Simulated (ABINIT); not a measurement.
# InS (Pnnm): Bethe-Salpeter spectra with ABINIT, part 2 of 3

Aim: the absorption spectrum of InS (Pnnm) with electron-hole interaction, and what each part of the kernel does.

ABINIT 10.8.3; LDA and many-body steps on it, plane waves. Known limits of the many-body steps: not at the basis limit; no spin-orbit coupling; coarse k mesh; bindings not settled in the k mesh.

So far. Step 5 (Excitons): The lowest state lies at 2.605 eV, 0.279 eV under the direct gap. Step 6 (Triplet (no exchange term)): The lowest triplet lies at 2.550 eV; without spin-orbit coupling triplets are dark, so no spectrum is read.

The database entry behind the starting cell differs from later determinations by our own check (old, unrefined inner coordinates), so it need not match the best structure at ambient conditions.

**7. Beyond Tamm-Dancoff**

Level of this step: Bethe-Salpeter equation on LDA with a scissors shift, plane waves, norm-conserving pseudopotentials (ABINIT).

The input, run.abi:

```
acell 3*1.0 Angstrom
rprim 
  4.443000000000 0.000000000000 0.000000000000
  0.000000000000 10.642000000000 0.000000000000
  0.000000000000 0.000000000000 3.940000000000
ntypat 2
znucl 49 16
natom 8
typat 1 1 1 1 2 2 2 2
xred 
  0.125000000000 0.121000000000 0.000000000000
  0.875000000000 0.879000000000 0.000000000000
  0.625000000000 0.379000000000 0.500000000000
  0.375000000000 0.621000000000 0.500000000000
  0.995000000000 0.355000000000 0.000000000000
  0.005000000000 0.645000000000 0.000000000000
  0.495000000000 0.145000000000 0.500000000000
  0.505000000000 0.855000000000 0.500000000000
pp_dirpath "pseudos"
pseudos "In.upf, S.upf"
ecut 33
ngkpt 4 1 4
nshiftk 1
shiftk 0 0 0
kptopt 1
chksymbreak 0
istwfk *1
occopt 1
irdwfk 1
optdriver 99
bs_calctype 1
mbpt_sciss 0.833 eV
bs_loband 46
nband 62
bs_exchange_term 1
bs_coulomb_term 11
bs_coupling 1
bs_algorithm 1
bs_freq_mesh 0 7 0.05 eV
zcut 0.15 eV
ecuteps 3.5
ecutwfn 16.5
inclvkb 2
irdscr 1
indata_prefix "in"
outdata_prefix "out"
tmpdata_prefix "tmp"
```

On the command line:

```sh
$ OMP_NUM_THREADS=1 mpirun -n 4 abinit run.abi > log
```

Numbers of over 12 decimals in the logs are rounded to 6 here.

The log of the run:

```text
.Version 10.8.3 of ABINIT. v10.8.2 released Aug 2026.

 Symmetries : space group Pn n m (# 58); Bravais oP (primitive ortho.)
[... echo of the input left out ...]
== DATASET  1 ==================================================================
-   mpi_nproc: 4, omp_nthreads: 1 (-1 if OMP is not activated)

--- !DatasetInfo
iteration_state: {dtset: 1, }
dimensions: {natom: 8, nkpt: 9, mband: 62, nsppol: 1, nspinor: 1, nspden: 1, mpw: 4042, }
cutoff_energies: {ecut:  16.5, pawecutdg:  -1.0, }
electrons: {nelect:   1.08000000E+02, charge:   0.00000000E+00, occopt:   1.00000000E+00, tsmear:   1.00000000E-02, }

 Exciton: Calculation of dielectric properties by solving the Bethe-Salpeter equation
 in frequency domain and reciprocal space on a transitions basis set.
 Based on a program developed by L. Reining, V. Olevano, F. Sottile,
 S. Albrecht, and G. Onida. Incorporated in ABINIT by M. Giantomassi.

.Using double precision arithmetic ; gwpc =  8

[... cell and pseudopotentials left out ...]
--------------------------------------------------------------------------------

 ==== K-mesh for the wavefunctions ====
 Number of points in the irreducible wedge :     9
[... list of points left out ...]
 Together with  8 symmetry operations and time-reversal symmetry
 yields    16 points in the full Brillouin Zone.

 ==== Q-mesh for the screening function ====
 Number of points in the irreducible wedge :     9
[... list of points left out ...]
 Together with  8 symmetry operations and time-reversal symmetry
 yields    16 points in the full Brillouin Zone.

 vcoul_init : cutoff-mode = AUXILIARY_FUNCTION
 q-points for optical limit:   1
     1)      0.000010    0.000020    0.000030
 setmesh: FFT mesh size selected  =    24x   54x   20
          total number of points  =        25920
[...]
q = (  0.000000  0.000000  1.184991) [r.l.u.]
 q = (  1.336273  0.000000  0.000000) [r.l.u.]
 q = (  0.000000  3.200680  0.000000) [r.l.u.]
 q = (  0.000000  0.000000  1.184991) [r.l.u.]
 Number of electrons calculated from density =  107.5863; Expected =  108.0000
 average of density, n =  0.085578
 r_s =    1.4077
 omega_plasma =   28.2188 [eV]

. Writing resonant excitonic Hamiltonian on file out_BSR; file size=   0.01 [Gb].
. Writing coupling excitonic Hamiltonian on file out_BSC; file size=   0.01 [Gb].
. Direct diagonalization of the full excitonic Hamiltonian, Matrix size= 2304
. Using LAPACK sequential version to solve FHv = ev with H positive definite.
 First excitonic eigenvalue:    2.61 [eV].
 Last  excitonic eigenvalue:   10.70 [eV].

 GW  direct gap       2.89  0.00 [eV]
 EXC direct gap       2.61  0.00 [eV]
 EXC binding energy   0.28  0.00 [eV]

 Excitonic eigenvalues up to the GW energy gap [eV]
*** (  2.61  0.00)
*** (  2.62  0.00)
*** (  2.63  0.00)
[...]
*** (  2.88  0.00)
*** (  2.88  0.00)

 Macroscopic dielectric function:
 omega [eV] <KS_RPA_nlf>  <GW_RPA_nlf>  <BSE>
   0.0000   7.4110   0.0000   6.2774   0.0000   6.6281  -0.0000
   0.0500   7.4122   0.0073   6.2780   0.0037   6.6289   0.0050
   0.1000   7.4158   0.0146   6.2798   0.0074   6.6314   0.0099
[...]
0.4000   7.4894   0.0604   6.3170   0.0302   6.6812   0.0406
   0.4500   7.5106   0.0686   6.3277   0.0341   6.6956   0.0460

 Writing KS-RPA macroscopic dielectric function without local fields to file: out_RPA_NLF_MDF
 Writing GW-RPA macroscopic dielectric function without local fields to file: out_GW_NLF_MDF
 Writing EXC Macroscopic dielectric function to file: out_EXC_MDF

== END DATASET(S) ==============================================================
================================================================================

 -outvars: echo values of variables after computation  --------
           etotal      0.0000000000E+00
            nband          62
             nkpt           9
          spgroup          58
 [... the other variables as echoed above ...]

 Calculation completed.
```

Wall time 2.7 min (4 MPI ranks of Arm Neoverse V1, shared host); peak memory 1 GiB.

Numbers from this step:

- direct gap of the transition levels: 2.885 eV
- transitions in the window: 1152
- lowest state: 2.61 eV
- binding of the lowest state below the direct gap: 0.2748 eV
- Coulomb term of one mesh cell: 0.3363 eV

The binding is 0.82 times the screened Coulomb term of one mesh cell (0.34 eV), so it is not shown settled.

The lowest state lies at 2.610 eV, 0.275 eV under the direct gap.

**8. Model screening**

run.abi, as its differences from that of step 7:

```diff
@@ -32,9 +32,9 @@
 mbpt_sciss 0.833 eV
-bs_loband 46
-nband 62
+bs_loband 42
+nband 66
 bs_exchange_term 1
-bs_coulomb_term 11
-bs_coupling 1
-bs_algorithm 1
-bs_freq_mesh 0 7 0.05 eV
+bs_coulomb_term 21
+bs_coupling 0
+bs_algorithm 2
+bs_freq_mesh 0 9 0.05 eV
 zcut 0.15 eV
@@ -43,3 +43,6 @@
 inclvkb 2
-irdscr 1
+mdf_epsinf 8.45
+irdden 1
+bs_haydock_niter 300
+bs_haydock_tol -0.02 0
 indata_prefix "in"
```

The log of the run:

```text
.Version 10.8.3 of ABINIT. v10.8.2 released Aug 2026.

 Symmetries : space group Pn n m (# 58); Bravais oP (primitive ortho.)
[... echo of the input left out ...]
== DATASET  1 ==================================================================
-   mpi_nproc: 4, omp_nthreads: 1 (-1 if OMP is not activated)

--- !DatasetInfo
iteration_state: {dtset: 1, }
dimensions: {natom: 8, nkpt: 9, mband: 66, nsppol: 1, nspinor: 1, nspden: 1, mpw: 4042, }
cutoff_energies: {ecut:  16.5, pawecutdg:  -1.0, }
[...]
0.0500   8.2363   0.0076   7.0121   0.0039   7.5121   0.0052
   0.1000   8.2401   0.0152   7.0140   0.0078   7.5147   0.0105
[...]
0.4000   8.3164   0.0627   7.0531   0.0318   7.5673   0.0428
   0.4500   8.3385   0.0712   7.0643   0.0359   7.5824   0.0484

== END DATASET(S) ==============================================================
================================================================================

 -outvars: echo values of variables after computation  --------
           etotal      0.0000000000E+00
            nband          66
             nkpt           9
          spgroup          58
 [... the other variables as echoed above ...]

 Calculation completed.
```

Run time: 3.7 min. Hardware: 4 MPI ranks; peak memory 0.95 GiB.

This step gave:

- direct gap of the transition levels: 2.885 eV
- transitions in the window: 2496
- Coulomb term of one mesh cell: 0.3363 eV

The ε₂ has structure finer than the step of the table below, so its rows give means over 0.25 eV, whole bins alone (the curve runs from 0 to 9 eV). Peaks (eV: height): BSE 4.150: 15.8, 4.850: 13.3, 6.250: 8.34; no electron-hole interaction 4.450: 14.3, 5.150: 12.6, 6.500: 10.9; Kohn-Sham, no shift 3.650: 14.4, 4.350: 12.5, 5.700: 10.9.

Mean over the three Cartesian directions of q; broadening 0.15 eV; transition window only. Limits: finite bands, cutoff and mesh; no spin-orbit coupling; coarse k mesh; exciton not shown settled in the k mesh. The ε₂ by photon energy; means over each step:

```csv
photon energy (eV),BSE,no electron-hole interaction,"Kohn-Sham, no shift"
0.25,0.0264,0.0197,0.0385
0.50,0.0544,0.0402,0.0803
0.75,0.0854,0.0626,0.129
1.00,0.122,0.0881,0.193
1.25,0.168,0.119,0.286
1.50,0.230,0.157,0.450
1.75,0.321,0.209,0.870
2.00,0.476,0.284,2.26
2.25,0.826,0.412,3.33
2.50,2.05,0.698,3.67
2.75,3.77,1.71,4.76
3.00,4.53,3.09,7.71
3.25,5.65,3.68,10.6
3.50,8.97,4.14,12.2
3.75,12.0,6.67,12.2
4.00,14.1,9.80,8.88
4.25,13.8,11.4,11.4
4.50,9.98,13.3,11.6
4.75,12.1,9.38,10.7
5.00,11.2,10.3,8.66
5.25,9.35,11.9,8.63
5.50,7.19,11.1,9.82
5.75,6.77,9.40,10.7
6.00,7.31,8.35,8.75
6.25,8.19,9.32,8.26
6.50,6.74,10.7,8.25
6.75,6.24,9.48,6.81
7.00,6.42,8.25,5.26
7.25,5.72,8.25,4.48
7.50,4.53,7.53,3.13
7.75,4.01,5.64,2.24
8.00,3.24,4.75,2.10
8.25,2.38,3.62,1.59
8.50,2.32,2.41,1.46
8.75,1.93,2.19,1.29
```

**9. Empty states on the mesh, 4×2×4 mesh, 76 bands**

This step: DFT, LDA, plane waves, norm-conserving pseudopotentials.

run.abi, as its differences from that of step 8:

```diff
@@ -21,28 +21,15 @@
 ecut 33
-ngkpt 4 1 4
+ngkpt 4 2 4
 nshiftk 1
-shiftk 0 0 0
-kptopt 1
+shiftk 0.11 0.21 0.31
+kptopt 3
 chksymbreak 0
+iscf -2
+irdden 1
 istwfk *1
-occopt 1
-irdwfk 1
-optdriver 99
-bs_calctype 1
-mbpt_sciss 0.833 eV
-bs_loband 42
-nband 66
-bs_exchange_term 1
-bs_coulomb_term 21
-bs_coupling 0
-bs_algorithm 2
-bs_freq_mesh 0 9 0.05 eV
-zcut 0.15 eV
-ecuteps 3.5
-ecutwfn 16.5
-inclvkb 2
-mdf_epsinf 8.45
-irdden 1
-bs_haydock_niter 300
-bs_haydock_tol -0.02 0
+nband 76
+nbdbuf 6
+tolwfr 1e-09
+nstep 60
+prtvol 0
 indata_prefix "in"
```

The log of the run:

```text
.Version 10.8.3 of ABINIT. v10.8.2 released Aug 2026.

 Symmetries : space group Pn n m (# 58); Bravais oP (primitive ortho.)
[... echo of the input left out ...]
== DATASET  1 ==================================================================
-   mpi_nproc: 4, omp_nthreads: 1 (-1 if OMP is not activated)

--- !DatasetInfo
iteration_state: {dtset: 1, }
dimensions: {natom: 8, nkpt: 32, mband: 76, nsppol: 1, nspinor: 1, nspden: 1, mpw: 11408, }
cutoff_energies: {ecut:  33.0, pawecutdg:  -1.0, }
[...]
0.31102    0.32210    0.34105    0.35072    0.36003    0.37190    0.39312    0.41945
   0.42587    0.44460    0.46720    0.47254    0.47966    0.49323    0.49485    0.50277
   0.52983    0.54506    0.56258    0.57181
 prteigrs : prtvol=0 or 1, do not print more k-points.

== END DATASET(S) ==============================================================
================================================================================

 -outvars: echo values of variables after computation  --------
            nband          76
             nkpt          32
          spgroup          58
 [... the other variables as echoed above ...]

 Calculation completed.
```

Elapsed: 3.1 min, on 4 MPI ranks; peak memory 0.77 GiB; 12 min of CPU time.

This step gave:

```
gap                                                           : 0.9374 eV
k of the valence top                                          : -0.4725, -0.395, 0.0775
k of the conduction bottom                                    : 0.0275, -0.395, 0.0775
least direct gap                                              : 1.516 eV
k points computed                                             : 32
lowest point of the top converged band, above the valence top : 7.791 eV
```

On this mesh the gap is 0.937 eV.

**10. Denser, shifted k mesh (4×2×4)**

This step: Bethe-Salpeter equation on LDA with a scissors shift, plane waves, norm-conserving pseudopotentials.

run.abi, as its differences from that of step 9:

```diff
@@ -26,10 +26,23 @@
 chksymbreak 0
-iscf -2
+istwfk *1
+occopt 1
+irdwfk 1
+optdriver 99
+bs_calctype 1
+mbpt_sciss 0.833 eV
+bs_loband 42
+nband 66
+bs_exchange_term 1
+bs_coulomb_term 21
+bs_coupling 0
+bs_algorithm 2
+bs_freq_mesh 0 8 0.05 eV
+zcut 0.15 eV
+ecuteps 3
+ecutwfn 16.5
+inclvkb 2
+mdf_epsinf 8.45
 irdden 1
-istwfk *1
-nband 76
-nbdbuf 6
-tolwfr 1e-09
-nstep 60
-prtvol 0
+bs_haydock_niter 300
+bs_haydock_tol -0.02 0
 indata_prefix "in"
```

The log of the run:

```text
.Version 10.8.3 of ABINIT. v10.8.2 released Aug 2026.

 Symmetries : space group Pn n m (# 58); Bravais oP (primitive ortho.)
[... echo of the input left out ...]
== DATASET  1 ==================================================================
-   mpi_nproc: 4, omp_nthreads: 1 (-1 if OMP is not activated)

--- !DatasetInfo
iteration_state: {dtset: 1, }
dimensions: {natom: 8, nkpt: 32, mband: 66, nsppol: 1, nspinor: 1, nspden: 1, mpw: 4041, }
cutoff_energies: {ecut:  16.5, pawecutdg:  -1.0, }
[...]
0.0500  11.7307   0.0195   9.5263   0.0082  10.4241   0.0116
   0.1000  11.7403   0.0391   9.5304   0.0164  10.4298   0.0232
[...]
0.4000  11.9379   0.1663   9.6129   0.0675  10.5466   0.0961
   0.4500  11.9960   0.1905   9.6367   0.0765  10.5804   0.1092

== END DATASET(S) ==============================================================
================================================================================

 -outvars: echo values of variables after computation  --------
           etotal      0.0000000000E+00
            nband          66
             nkpt          32
          spgroup          58
 [... the other variables as echoed above ...]

 Calculation completed.
```

Run time: 13 min. Hardware: 4 MPI ranks; peak memory 2.6 GiB; 53 min of CPU time.

This step gave:

| Quantity | Value |
| --- | --- |
| direct gap of the transition levels | 2.349 eV |
| transitions in the window | 4992 |
| Coulomb term of one mesh cell | 0.2669 eV |

**11. Empty states on the mesh, 4×2×6 mesh, 76 bands**

This step: DFT, LDA, plane waves, norm-conserving pseudopotentials.

run.abi, as its differences from that of step 10:

```diff
@@ -21,3 +21,3 @@
 ecut 33
-ngkpt 4 2 4
+ngkpt 4 2 6
 nshiftk 1
@@ -26,23 +26,10 @@
 chksymbreak 0
+iscf -2
+irdden 1
 istwfk *1
-occopt 1
-irdwfk 1
-optdriver 99
-bs_calctype 1
-mbpt_sciss 0.833 eV
-bs_loband 42
-nband 66
-bs_exchange_term 1
-bs_coulomb_term 21
-bs_coupling 0
-bs_algorithm 2
-bs_freq_mesh 0 8 0.05 eV
-zcut 0.15 eV
-ecuteps 3
-ecutwfn 16.5
-inclvkb 2
-mdf_epsinf 8.45
-irdden 1
-bs_haydock_niter 300
-bs_haydock_tol -0.02 0
+nband 76
+nbdbuf 6
+tolwfr 1e-09
+nstep 60
+prtvol 0
 indata_prefix "in"
```

The log of the run:

```text
.Version 10.8.3 of ABINIT. v10.8.2 released Aug 2026.

 Symmetries : space group Pn n m (# 58); Bravais oP (primitive ortho.)
[... echo of the input left out ...]
== DATASET  1 ==================================================================
-   mpi_nproc: 4, omp_nthreads: 1 (-1 if OMP is not activated)

--- !DatasetInfo
iteration_state: {dtset: 1, }
dimensions: {natom: 8, nkpt: 48, mband: 76, nsppol: 1, nspinor: 1, nspden: 1, mpw: 11406, }
cutoff_energies: {ecut:  33.0, pawecutdg:  -1.0, }
[...]
0.30929    0.31923    0.33785    0.34845    0.36842    0.37718    0.39230    0.41343
   0.43142    0.44895    0.46744    0.47827    0.48474    0.49660    0.50172    0.50428
   0.53539    0.54293    0.55819    0.56195
 prteigrs : prtvol=0 or 1, do not print more k-points.

== END DATASET(S) ==============================================================
================================================================================

 -outvars: echo values of variables after computation  --------
            nband          76
             nkpt          48
          spgroup          58
 [... the other variables as echoed above ...]

 Calculation completed.
```

Run time: 4.7 min. Hardware: 4 MPI ranks; peak memory 0.98 GiB.

This step gave:

| Item | Value |
| --- | --- |
| gap | 0.8504 eV |
| k of the valence top | -0.4725, -0.395, 0.0517 |
| k of the conduction bottom | 0.0275, -0.395, 0.0517 |
| least direct gap | 1.487 eV |
| k points computed | 48 |
| lowest point of the top converged band, above the valence top | 7.681 eV |

On this mesh the gap is 0.850 eV.

**12. Denser, shifted k mesh (4×2×6)**

This step: Bethe-Salpeter equation on LDA with a scissors shift, plane waves, norm-conserving pseudopotentials.

run.abi, as its differences from that of step 11:

```diff
@@ -26,10 +26,23 @@
 chksymbreak 0
-iscf -2
+istwfk *1
+occopt 1
+irdwfk 1
+optdriver 99
+bs_calctype 1
+mbpt_sciss 0.833 eV
+bs_loband 43
+nband 66
+bs_exchange_term 1
+bs_coulomb_term 21
+bs_coupling 0
+bs_algorithm 2
+bs_freq_mesh 0 8 0.05 eV
+zcut 0.15 eV
+ecuteps 3
+ecutwfn 16.5
+inclvkb 2
+mdf_epsinf 8.45
 irdden 1
-istwfk *1
-nband 76
-nbdbuf 6
-tolwfr 1e-09
-nstep 60
-prtvol 0
+bs_haydock_niter 300
+bs_haydock_tol -0.02 0
 indata_prefix "in"
```

The log of the run:

```text
.Version 10.8.3 of ABINIT. v10.8.2 released Aug 2026.

 Symmetries : space group Pn n m (# 58); Bravais oP (primitive ortho.)
[... echo of the input left out ...]
== DATASET  1 ==================================================================
-   mpi_nproc: 4, omp_nthreads: 1 (-1 if OMP is not activated)

--- !DatasetInfo
iteration_state: {dtset: 1, }
dimensions: {natom: 8, nkpt: 48, mband: 66, nsppol: 1, nspinor: 1, nspden: 1, mpw: 4044, }
cutoff_energies: {ecut:  16.5, pawecutdg:  -1.0, }
[...]
0.0500  11.7389   0.0197   9.5244   0.0083  10.4372   0.0117
   0.1000  11.7486   0.0396   9.5285   0.0165  10.4430   0.0235
[...]
0.4000  11.9488   0.1687   9.6116   0.0680  10.5612   0.0973
   0.4500  12.0077   0.1933   9.6356   0.0771  10.5955   0.1105

== END DATASET(S) ==============================================================
================================================================================

 -outvars: echo values of variables after computation  --------
           etotal      0.0000000000E+00
            nband          66
             nkpt          48
          spgroup          58
 [... the other variables as echoed above ...]

 Calculation completed.
```

Elapsed: 24 min, on 4 MPI ranks; peak memory 3.8 GiB; 1.6 h of CPU time.

This step gave:

- direct gap of the transition levels: 2.320 eV
- transitions in the window: 6912
- Coulomb term of one mesh cell: 0.2332 eV

Mean over the three Cartesian directions of q; broadening 0.15 eV; transition window only. Limits: finite bands, cutoff and mesh; no spin-orbit coupling; exciton not shown settled in the k mesh. ε₂ against photon energy; read off at these points:

```csv
photon energy (eV),BSE,no electron-hole interaction,"Kohn-Sham, no shift"
0.000,0,0,0
0.250,0.0594,0.0417,0.101
0.500,0.124,0.0864,0.219
0.750,0.201,0.138,0.384
1.000,0.302,0.201,0.671
1.250,0.450,0.285,1.43
1.500,0.702,0.410,4.03
1.750,1.27,0.626,4.06
2.000,3.46,1.13,8.23
2.250,5.15,3.09,12.9
2.400,5.54,4.38,14.3
2.500,7.62,4.13,13.8
2.750,15.2,6.38,11.6
3.000,17.3,11.6,13.5
3.250,14.0,14.3,13.4
3.500,14.5,12.0,12.2
3.700,15.1,12.4,12.3
3.750,14.8,12.9,12.4
4.000,13.0,14.1,11.6
4.250,13.0,12.4,11.7
4.500,11.8,12.2,10.5
4.750,10.4,12.1,9.45
5.000,9.07,11.5,8.64
5.250,7.70,11.0,8.22
5.500,6.92,9.73,8.15
5.750,6.51,8.79,7.40
6.000,6.32,8.41,7.30
6.250,5.92,8.21,7.56
6.500,5.43,7.67,6.99
6.750,5.50,7.24,6.23
7.000,5.50,7.52,4.94
7.250,5.03,7.29,4.26
7.500,4.39,6.59,3.51
7.750,3.83,5.30,2.87
```

[end of part 2 of 3]

[Paths, hosts, dates, memory and timing lines, banners, echoed tables and standing remarks are left out of the program output.]

[Logs are printed without paths, hosts, clocks, repeated set-up lines and the standing remarks that a program may print on its own settings, such as how far it seeks lower states.]

[Runs of the session that timed out or met a known fault of the program may be left out.]

[Hosts, paths, dates, database ids (printed as entryN), source tags and the programs' standing remarks are cut or masked in the printed files.]

[G0W0 gaps are taken among the corrected bands and points alone; a level outside them can change the order at an edge.]

[Where the unnamed code stands beside ABINIT at settings called matched, ABINIT's density can come from a denser mesh and the files from another edition; pairs whose starting gaps differed by over 0.03 eV were left out, so agreement reads better than it is.]
